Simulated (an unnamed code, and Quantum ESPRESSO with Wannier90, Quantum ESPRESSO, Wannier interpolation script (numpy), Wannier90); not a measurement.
## WC in the unnamed code and in Quantum ESPRESSO with Wannier90

The same cell of WC goes through two programs. Which numbers are robust?

Program: unnamed code, and Quantum ESPRESSO with Wannier90. Level of theory: PBE, plane waves, spinors with spin–orbit coupling; Wannier interpolation. Results are calculated unless marked as measured.

### 1. The structure

The structure is hexagonal, space group P-6m2 (No. 187). The conventional cell has a = 2.907 Å, b = 2.907 Å, c = 2.837 Å, α = 90.00°, β = 90.00°, γ = 120.00°. W has 6 C at 2.20 Å nearest. Nearest to C lie 6 W at 2.20 Å. Farther neighbours are not listed.

The cell is taken from the Crystallography Open Database. 

### 2. The state with spin–orbit coupling, the unnamed code

A spin Hall current needs spin–orbit coupling here, so the states are spinors from the start. The run fixes the density and the energy scale for the windows of the Wannier step. A path through the zone is solved too, as a test for the model.

File input.yaml:

```yaml
crystal:
  lattice:
    - [2.9065, 0.0, 0.0]
    - [-1.45325, 2.5171028361, 0.0]
    - [0.0, 0.0, 2.8366]
  atoms:
    - { symbol: W, position: [0.0, 0.0, 0.0] }
    - { symbol: C, position: [0.6666666667, 0.3333333333, 0.5] }
kpoints:
  mp_grid: { grid: [8, 8, 7] }
  band_path:
    path:
      - [0.0, 0.0, 0.0]
      - [0.5, 0.0, 0.0]
      - [0.3333333333, 0.3333333333, 0.0]
      - [0.0, 0.0, 0.0]
      - [0.0, 0.0, 0.5]
      - [0.5, 0.0, 0.5]
    npoints: 15
scf:
  occupations: { method: fermi_dirac, width: 0.05 }
  n_extra_bands: 18
  max_iter: 120
hamiltonian:
  xc: pbe
  pseudopotentials: { kind: nc_fr }
magnetization:
  noncollinear: true
  spin_orbit: true
basis:
  ecutwfc: 890.0
output:
  write_bands: true
  eigenvalues: true
checkpoint:
  write: ck
```

Launch:

```bash
$ dft run input.yaml --threads 2 --pin off --max-ram 6144MiB --backend cpu --events-out ev --progress --plain --runs-dir out
```

Numbers of over 12 decimals in the logs are rounded to 6 here.

Output:

```text
Warning: basis.ecutwfc = 890 eV is below the records' recommended 1115.666836 eV, and the density's cutoff is lower with it unless basis.ecutrho_ratio is high enough to keep the records' density cutoff: compare with a run at a higher cutoff
scf.n_extra_bands = 18 over 18 filled bands (N_el = 18.0): the run solves 36 bands
Engine: dft, aarch64-unknown-linux-gnu
Pseudopotentials: kind: nc_fr
[...]
k-point 0: bands = [... 14 lower, 17.3645, 17.3645, 20.5965, 20.5965, 23.6230, 23.6230, 24.0149, 24.0149, ... 14 higher]
  k-point 1: bands = [... 14 lower, 17.5791, 17.5791, 20.6538, 20.6538, 22.3764, 22.4223, 22.4223, 22.8478, ... 14 higher]
  k-point 2: bands = [... 14 lower, 18.0893, 18.0893, 20.5764, 20.8348, 20.8348, 21.1323, 22.0047, 22.0047, ... 14 higher]
  k-point 39: bands = [... 14 lower, 18.2742, 18.5127, 19.8210, 20.0280, 24.8905, 24.9577, 26.8245, 26.9013, ... 14 higher]
[key lines of the parts left out:]
SCF converged after 7 iterations
Magnetization: |M| = 0.0000 μB,  M = (+0.0000, +0.0000, +0.0000) μB
Free energy (F): -2232.231863 eV
Fermi energy:    20.666259 eV
```

It took 21 s on 2 threads of Arm Neoverse V1, shared host; peak memory 0.39 GiB.

This step gave:

```yaml
fermi_energy: 20.67 eV
```

The run, held to time reversal, converged; its Fermi energy lies at 20.67 eV on this program's zero.

The cutoff lies under the one recommended for these potentials, to save time; total energies need not be converged at it.

### 3. Overlaps and projections

Hall sums need up to millions of k-points, far too many to solve directly. Wannier functions carry the Hamiltonian from a coarse mesh to any point. States in the frozen window are kept exactly on the mesh, and the wide outer window gives the s and p orbitals states to project on.

Trial orbitals: W 6s, W 6p, W 5d, C 2s and C 2p (26 spinor functions). The windows are counted from the Fermi energy of the run before: outer to 48.0 eV above it, frozen to 3.0 eV.

input.yaml, the sections that differ from step 2:

```yaml
kpoints:
  mp_grid: { grid: [8, 8, 7] }
checkpoint:
  read: ck
  post_process_only: true
output:
  wannier:
    kmesh: [5, 5, 5]
    projections:
      - { species: W, l: s, shell: 6 }
      - { species: W, l: p, shell: 6 }
      - { species: W, l: d, shell: 5 }
      - { species: C, l: s, shell: 2 }
      - { species: C, l: p, shell: 2 }
    seedname: w
    disentanglement: { window: [5.95, 68.67], frozen_window: [5.95, 23.67] }
# crystal, scf, hamiltonian, magnetization, basis: as in step 2
```

Output:

```text
[...]
W: the file doesn't list 6p, so it is added from the neutral free atom
[...]
Crystal: 2 atoms, lattice volume = 20.752 Å³
Basis set: ecut = 890 eV, 1219 PW (Γ)
Bands: 36, of which v1, the nominal top of the filled ones, is band 18 counted from 1 (17 counted from 0)
Symmetry: 12 space group operations + 12 with time reversal
[...]
k-points: 40 of 448 (time reversal used)
[...]
--- Band table (eV; the first three rows and the last of 40) ---
  k-point 0: bands = [... 14 lower, 17.3645, 17.3645, 20.5965, 20.5965, 23.6230, 23.6230, 24.0149, 24.0149, ... 14 higher]
  k-point 1: bands = [... 14 lower, 17.5791, 17.5791, 20.6538, 20.6538, 22.3764, 22.4223, 22.4223, 22.8478, ... 14 higher]
  k-point 2: bands = [... 14 lower, 18.0893, 18.0893, 20.5764, 20.8348, 20.8348, 21.1323, 22.0047, 22.0047, ... 14 higher]
  k-point 39: bands = [... 14 lower, 18.2742, 18.5127, 19.8210, 20.0280, 24.8905, 24.9577, 26.8245, 26.9013, ... 14 higher]
[key lines of the parts left out:]
Magnetization: |M| = 0.0000 μB,  M = (+0.0000, +0.0000, +0.0000) μB
Free energy (F): -2232.231863 eV
Fermi energy:    20.666259 eV
```

Elapsed: 46 s, on 2 threads; peak memory 0.84 GiB; 89 s of CPU time.

The run warns that some states missed the solver's threshold; the test on the path below shows whether that reached the model.

The run wrote the overlaps, projections and energies for the next step.

### 4. Berry-phase sums

Now the model is summed over the zone. Several meshes show the convergence; the finer ones use the symmetry of the state to skip equivalent points.

A script picks the subspace from the projections, lowers the spread by a short descent, and takes spin and orbital operators from the orthonormalised projections. Pairs of states closer than 0.02 eV are damped in the spin and orbital sums (the key broadening serves the optics alone). Meshes are rounded to multiples of the Wannier mesh, and the results are averaged over the point group, which imposes its zeros and equalities. The tops of the windows are set anew from the energies on the Wannier mesh. The key l_leaves_out drops the listed p shells from the orbital operator. 

File berry.in:

```
seed = w
model = projections
fermi_energy = 20.66626
temperature = 100
threads = 2
electrons = 10
meshes = 30 30 30  65 65 65  95 95 95
reduce_mesh = true
outer_window = 5.95 67.82
frozen_window = 5.95 23.67
subspace_iterations = 15
spread_steps = 150
start = atomic
l_leaves_out = 2  # p shells of the metals
broadening = 0.2
plane = -0.5 -0.0 -0.5  1 0 0  0 0 1
plane_points = 61
node_window = 0.2
node_mesh = 14
bands_file = bands.tsv
path = 0 0 0  0.5 0 0  0.33333333 0.33333333 0  0 0 0  0 0 0.5  0.5 0 0.5
check_window = 1.5
```

Launch:

```bash
$ python berry.py berry.in
```

Output:

```text
Wannier interpolation of Berry-phase quantities

 bands 66, functions 26, k-points 125 (5 5 5), neighbours 8
 states in the outer window: 50 to 57; frozen: 10 to 14
 subspace: Omega_I = 18.2200 A^2 after 15 iterations; least singular value of the projections 5.19e-02; spread descent 150 steps; share on the trial orbitals 0.9861
 total spread 23.2210 A^2
   n      centre (A)                     spread (A^2)
   1    0.2971   -0.5080    0.2829     1.0965
   2   -0.3271   -0.4809    0.3070     1.0947
   3    0.3247   -0.2985   -0.4862     1.0672
   4   -0.3806   -0.3014   -0.4905     1.0596
   5   -0.5452   -0.2771    0.4344     1.0476
   6    0.4998   -0.2517    0.4345     1.0502
[...]
sums are averaged over 24 operations of the point group (12 with time reversal)
 Fermi level of the model for 10 electrons at 100 K: 20.5949 eV (-71 meV from the typed one)

 bands on the path within 1.5 eV of the Fermi level: miss against the run's own, r.m.s. 23.5 meV, largest 138 meV (386 levels)
 model ready after 24 s

 anomalous Hall conductivity at the Fermi level (S/cm)
   mesh            T = 0: yz          zx          xy    |  T: yz          zx          xy       seconds   points summed
   30   30   30          0.0         0.0         0.0  |         0.0         0.0         0.0      18.2     27000
   65   65   65          0.0         0.0         0.0  |         0.0         0.0         0.0      12.5     18375
   95   95   95          0.0         0.0         0.0  |         0.0         0.0         0.0      33.3     50000
 mesh 30 30 30: spin Hall z:xy x:yz y:zx    -132.4    -186.1      56.1; orbital    2935.1    1958.5    1913.7; Nernst   0.000   0.000   0.000
 mesh 65 65 65: spin Hall z:xy x:yz y:zx     -80.9    -113.3      61.9; orbital    2933.4    1952.9    1919.7; Nernst   0.000   0.000   0.000
 mesh 95 95 95: spin Hall z:xy x:yz y:zx     -96.5    -130.2      67.9; orbital    2929.0    1951.5    1916.2; Nernst   0.000   0.000   0.000
 largest part removed by the averaging on the shifted mesh 30 30 30 (noise of model and mesh): ahc 8, shc 43, ohc 12

 at the Fermi level, T = 100 K: states below 10.000, density of states 0.280 /eV a cell
[...]
plasma energies xx yy zz (eV):    3.024    3.024    2.959
[...]
spin Hall conductivity ((hbar/e) S/cm); rows current, columns field
   x         0.0        0.0        0.0
             0.0        0.0     -130.2
             0.0      -67.9        0.0
   y         0.0        0.0      130.2
             0.0        0.0        0.0
            67.9        0.0        0.0
   z         0.0      -96.5        0.0
            96.5        0.0        0.0
             0.0        0.0        0.0
 orbital (atom-centred) Hall conductivity ((hbar/e) S/cm); rows current, columns field
   x         0.0        0.0        0.0
             0.0        0.0     1951.5
             0.0    -1916.2        0.0
   y         0.0        0.0    -1951.5
             0.0        0.0        0.0
          1916.2        0.0        0.0
   z         0.0     2929.0        0.0
         -2929.0        0.0        0.0
             0.0        0.0        0.0
[...]
curvature map on 61 x 61 points: largest |Omega| x y z (A^2)       15.6       19.0       47.0

 touching points of neighbouring bands within 0.2 eV: 6 found (1 s; the search isn't exhaustive)
    k (fractional)              lower band  E-EF (eV)  Chern number
   0.0166   0.0064  -0.0007        9      -0.039 line or unresolved
  -0.0013   0.0025  -0.3692       10      -0.187 line or unresolved
   0.0129  -0.0283   0.3292       10      -0.047 line or unresolved
   0.4383  -0.4479   0.4998        9      -0.009 line or unresolved
  -0.3337  -0.3334  -0.0532        9      -0.006       -1
   0.3336   0.3334  -0.0505        9       0.031       +1

 done after 93 s
```

Run time: 94 s. Hardware: 2 threads; peak memory 0.38 GiB; 2.7 min of CPU time.

Counting electrons on the dense mesh moves the Fermi energy by -71 meV from the typed one; the mesh and smearing of the self-consistent run and the miss of the model all enter. All sums of the script use the moved value.

The model follows the run's bands within 1.5 eV of the Fermi energy to 24 meV r.m.s. and 138 meV at worst, inside the 50 and 400 meV that were set as limits.

On the meshes from coarse to fine the spin Hall component z:xy at 100 K reads -132, -81 and -96 (hbar/e) S/cm. The last step changes it by about 16 %, so the sum is not converged.

T = 100 K, mesh [95, 95, 95]. Spin Hall conductivity against shift of the Fermi energy, zero at the neutral filling; values in (hbar/e) S/cm:

```
shift of the Fermi energy (eV)   z:xy   x:yz   y:zx
                         -1.50   -269    165   -211
                         -1.35   -236   80.7   42.8
                         -1.20   -260   -106    161
                         -1.05   -340   -141    155
                         -0.95   -518   -157    189
                         -0.80   -677   -236    130
                         -0.65   -687   -342    124
                         -0.50   -671   -342   44.9
                         -0.35   -703   -310   20.7
                         -0.20   -350   -195    146
                         -0.05   -145   -151   94.8
                          0.00  -96.5   -130   67.9
                          0.05  -63.7   -129   35.1
                          0.20   30.2   -120  -74.7
                          0.35    108  -90.7   -148
                          0.50    186  -88.9   -123
                          0.65    160  -55.5  -43.4
                          0.80    104      0   17.8
                          0.95   77.1   69.3   57.5
                          1.05    104    105    178
                          1.20    144    142    185
                          1.35    170    176    118
                          1.50    192    219   99.5
```

### 5. The state with spin–orbit coupling, Quantum ESPRESSO

The second program starts from the same cell.

File scf.in:

```
&control
  calculation = 'scf', prefix = 'w', outdir = './tmp', pseudo_dir = './pseudo'
/
&system
  ibrav = 0, nat = 2, ntyp = 2
  ecutwfc = 70
  occupations = 'smearing', smearing = 'fd', degauss = 0.003675
  nbnd = 37
  noncolin = .true., lspinorb = .true.
/
&electrons
  conv_thr = 1e-09, mixing_beta = 0.2, mixing_mode = 'local-TF', electron_maxstep = 100
/
CELL_PARAMETERS angstrom
 2.90650000 0.00000000 0.00000000
 -1.45325000 2.51710284 0.00000000
 0.00000000 0.00000000 2.83660000
ATOMIC_SPECIES
 W 1.0 W.upf
 C 1.0 C.upf
ATOMIC_POSITIONS crystal
 W 0.00000000 0.00000000 0.00000000
 C 0.66666667 0.33333333 0.50000000
K_POINTS automatic
 8 8 7 0 0 0
```

Launch:

```bash
$ OMP_NUM_THREADS=1 mpirun -n 2 pw.x -nk 2 -in scf.in > scf.out
```

Output:

```text
[excerpt: banner, timings and solver notes left out]
Program PWSCF v.7.5 starts
     bravais-lattice index     =            0
     lattice parameter (alat)  =       5.4925  a.u.
     unit-cell volume          =     140.0445 (a.u.)^3
     number of atoms/cell      =            2
     number of atomic types    =            2
     number of electrons       =        18.00
     number of Kohn-Sham states=           37
[...]
Called by electrons:
     Called by c_bands:
     Called by *egterg:
     Called by h_psi:
     General routines
     Parallel routines
=------------------------------------------------------------------------------=
   JOB DONE.
=------------------------------------------------------------------------------=
=------------------------------------------------------------------------------=
   JOB DONE.
=------------------------------------------------------------------------------=
[key lines of the parts left out:]
!    total energy              =    -164.06662933 Ry
the Fermi energy is    20.6655 ev
convergence has been achieved in  10 iterations
```

Read from the output:

```yaml
fermi_energy: 20.67 eV
```

The run, held to time reversal, converged; its Fermi energy lies at 20.67 eV on this program's zero.

### 6. Non-self-consistent run

This interface needs every point of a uniform mesh, without symmetry, and many empty states for the outer window.

File nscf.in:

```
&control
  calculation = 'nscf', prefix = 'w', outdir = './tmp', pseudo_dir = './pseudo', verbosity = 'low'
/
&system
  ibrav = 0, nat = 2, ntyp = 2
  ecutwfc = 70
  occupations = 'smearing', smearing = 'fd', degauss = 0.003675
  nbnd = 62
  noncolin = .true., lspinorb = .true.
  nosym = .true., noinv = .true.
/
&electrons
  conv_thr = 1e-09, mixing_beta = 0.2, mixing_mode = 'local-TF', electron_maxstep = 100, diago_full_acc = .true.
/
CELL_PARAMETERS angstrom
 2.90650000 0.00000000 0.00000000
 -1.45325000 2.51710284 0.00000000
 0.00000000 0.00000000 2.83660000
ATOMIC_SPECIES
 W 1.0 W.upf
 C 1.0 C.upf
ATOMIC_POSITIONS crystal
 W 0.00000000 0.00000000 0.00000000
 C 0.66666667 0.33333333 0.50000000
K_POINTS crystal
125
 0.0000000000 0.0000000000 0.0000000000 0.00800000
 0.0000000000 0.0000000000 0.2000000000 0.00800000
 0.0000000000 0.0000000000 0.4000000000 0.00800000
 ... (the rest of the uniform mesh)
```

Launch:

```bash
$ OMP_NUM_THREADS=1 mpirun -n 2 pw.x -nk 2 -in nscf.in > nscf.out
```

Output:

```text
[excerpt: banner, timings and solver notes left out]
[banner, memory and clock lines left out]
     bravais-lattice index     =            0
     lattice parameter (alat)  =       5.4925  a.u.
     unit-cell volume          =     140.0445 (a.u.)^3
     number of atoms/cell      =            2
     number of atomic types    =            2
     number of electrons       =        18.00
     number of Kohn-Sham states=           62
     kinetic-energy cutoff     =      70.0000  Ry
     charge density cutoff     =     280.0000  Ry
[...]
Dense  grid:    11087 G-vectors     FFT dimensions: (  30,  30,  30)
     The potential is recalculated from file :
     ./tmp/w.save/charge-density
     Starting wfcs are   28 randomized atomic wfcs +   34 random wfcs
     Band Structure Calculation
     End of band structure calculation
     Number of k-points >= 100: set verbosity='high' to print the bands.
     the Fermi energy is    20.8016 ev
     (compare with:    20.6655 eV, computed in scf)
     XML data file, pseudopotentials, collected wavefunctions
```

### 7. The interface to Wannier90

Overlaps between neighbouring points give spreads and the position operator; the spin matrices serve the spin current.

File pw2wan.in:

```
&inputpp
  outdir = './tmp', prefix = 'w', seedname = 'w'
  write_mmn = .true., write_amn = .true., write_spn = .true., spn_formatted = .true.
/
```

Launch:

```bash
$ OMP_NUM_THREADS=1 mpirun -n 2 pw2wannier90.x -in pw2wan.in > pw2wannier90.out
```

Output:

```text
[excerpt: banner, timings and solver notes left out]
[banner, memory and clock lines left out]
     Reading nscf_save data
     ./tmp/w.save/
     IMPORTANT: XC functional enforced from input :
     Exchange-correlation= PBE
                           (   1   4   3   4   0   0   0)
     Any further DFT definition will be discarded
     Please, verify this is what you really want
     Reading collected, re-writing distributed wavefunctions
      Spin CASE ( non-collinear )
  Wannier mode is: standalone
  -----------------
  *** Reading nnkp
  -----------------
[...]
0.000000    0.000000    0.000000  1  1  1    1.000000
[... cut ...]
  *** Compute  A projections
  Number of local k points =      125
  AMN calculated
  ---------------
  *** Compute  M
  ---------------
  Number of local k points =      125
  MMN calculated
  ------------------
  *** Compute  Spin
  ------------------
  Number of local k points =      125
  SPIN calculated
  *** Orbital terms are not computed
  *** SHC terms are not computed
  ----------------
  *** Write bands
  ----------------
  *** Plot info is not printed
  *** Parity info is not printed
  ------------
  *** Stop pp
  ------------
     Internal routines:
     Internal routines:
```

### 8. Subspace and localisation

Wannier90 first disentangles the subspace, then fixes the gauge.

File w.win:

```
num_wann = 26
num_bands = 54
exclude_bands = 1-8
dis_win_max = 64.59
dis_froz_max = 23.67
dis_num_iter = 200
dis_conv_tol = 1e-7
dis_mix_ratio = 0.8
num_iter = 200
conv_tol = 1e-6
conv_window = 4
num_print_cycles = 50
guiding_centres = true
spinors = true
spn_formatted = true
write_u_matrices = true
begin projections
f=0.000000,0.000000,0.000000:s;p;d
f=0.666667,0.333333,0.500000:s;p
end projections
begin unit_cell_cart
ang
 2.90650000 0.00000000 0.00000000
 -1.45325000 2.51710284 0.00000000
 0.00000000 0.00000000 2.83660000
end unit_cell_cart
begin atoms_frac
W 0.00000000 0.00000000 0.00000000
C 0.66666667 0.33333333 0.50000000
end atoms_frac
mp_grid = 5 5 5
begin kpoints
 0.0000000000 0.0000000000 0.0000000000
 0.0000000000 0.0000000000 0.2000000000
 0.0000000000 0.0000000000 0.4000000000
 ... (the rest of the uniform mesh)
end kpoints
```

Launch:

```bash
$ OMP_NUM_THREADS=1 mpirun -n 2 wannier90.x w > wannier90.out
```

Output:

```text
[excerpt: banners, tables of k-points and intermediate centres left out]
                                    SYSTEM
                                    ------
                              Lattice Vectors (Ang)
                    a_1     2.906500   0.000000   0.000000
                    a_2    -1.453250   2.517103   0.000000
                    a_3     0.000000   0.000000   2.836600
                   Unit Cell Volume:      20.75245  (Ang^3)
                        Reciprocal-Space Vectors (Ang^-1)
                    b_1     2.161770   1.248099  -0.000000
[...]
 All done: wannier90 exiting
```

Read from the output:

```
gauge-invariant spread : 18.57 Å²
diagonal spread        : 0.01091 Å²
off-diagonal spread    : 4.636 Å²
total spread           : 23.22 Å²
```

Interpolated by postw90 (geninterp) along a path through the zone, the model misses the run's bands near the Fermi energy by 16 meV r.m.s. (84 meV at most).

(Part 1 of 2 ends here.)

[Logs and program files are shortened in this print: banners, set-up blocks, solver, clock and traceback lines can be left out without a mark of their own.]

[Logs are printed without paths, hosts, clocks, repeated set-up lines and the standing remarks that a program may print on its own settings, such as how far it seeks lower states.]

[Hosts, paths, dates, database ids (printed as entryN), source tags and the programs' standing remarks are cut or masked in the printed files.]

[Where a cell is said to come from a database of computed structures, the database is the Materials Project.]

[Lattice constants of own cells that a recipe calls measured were typed without a cited source.]
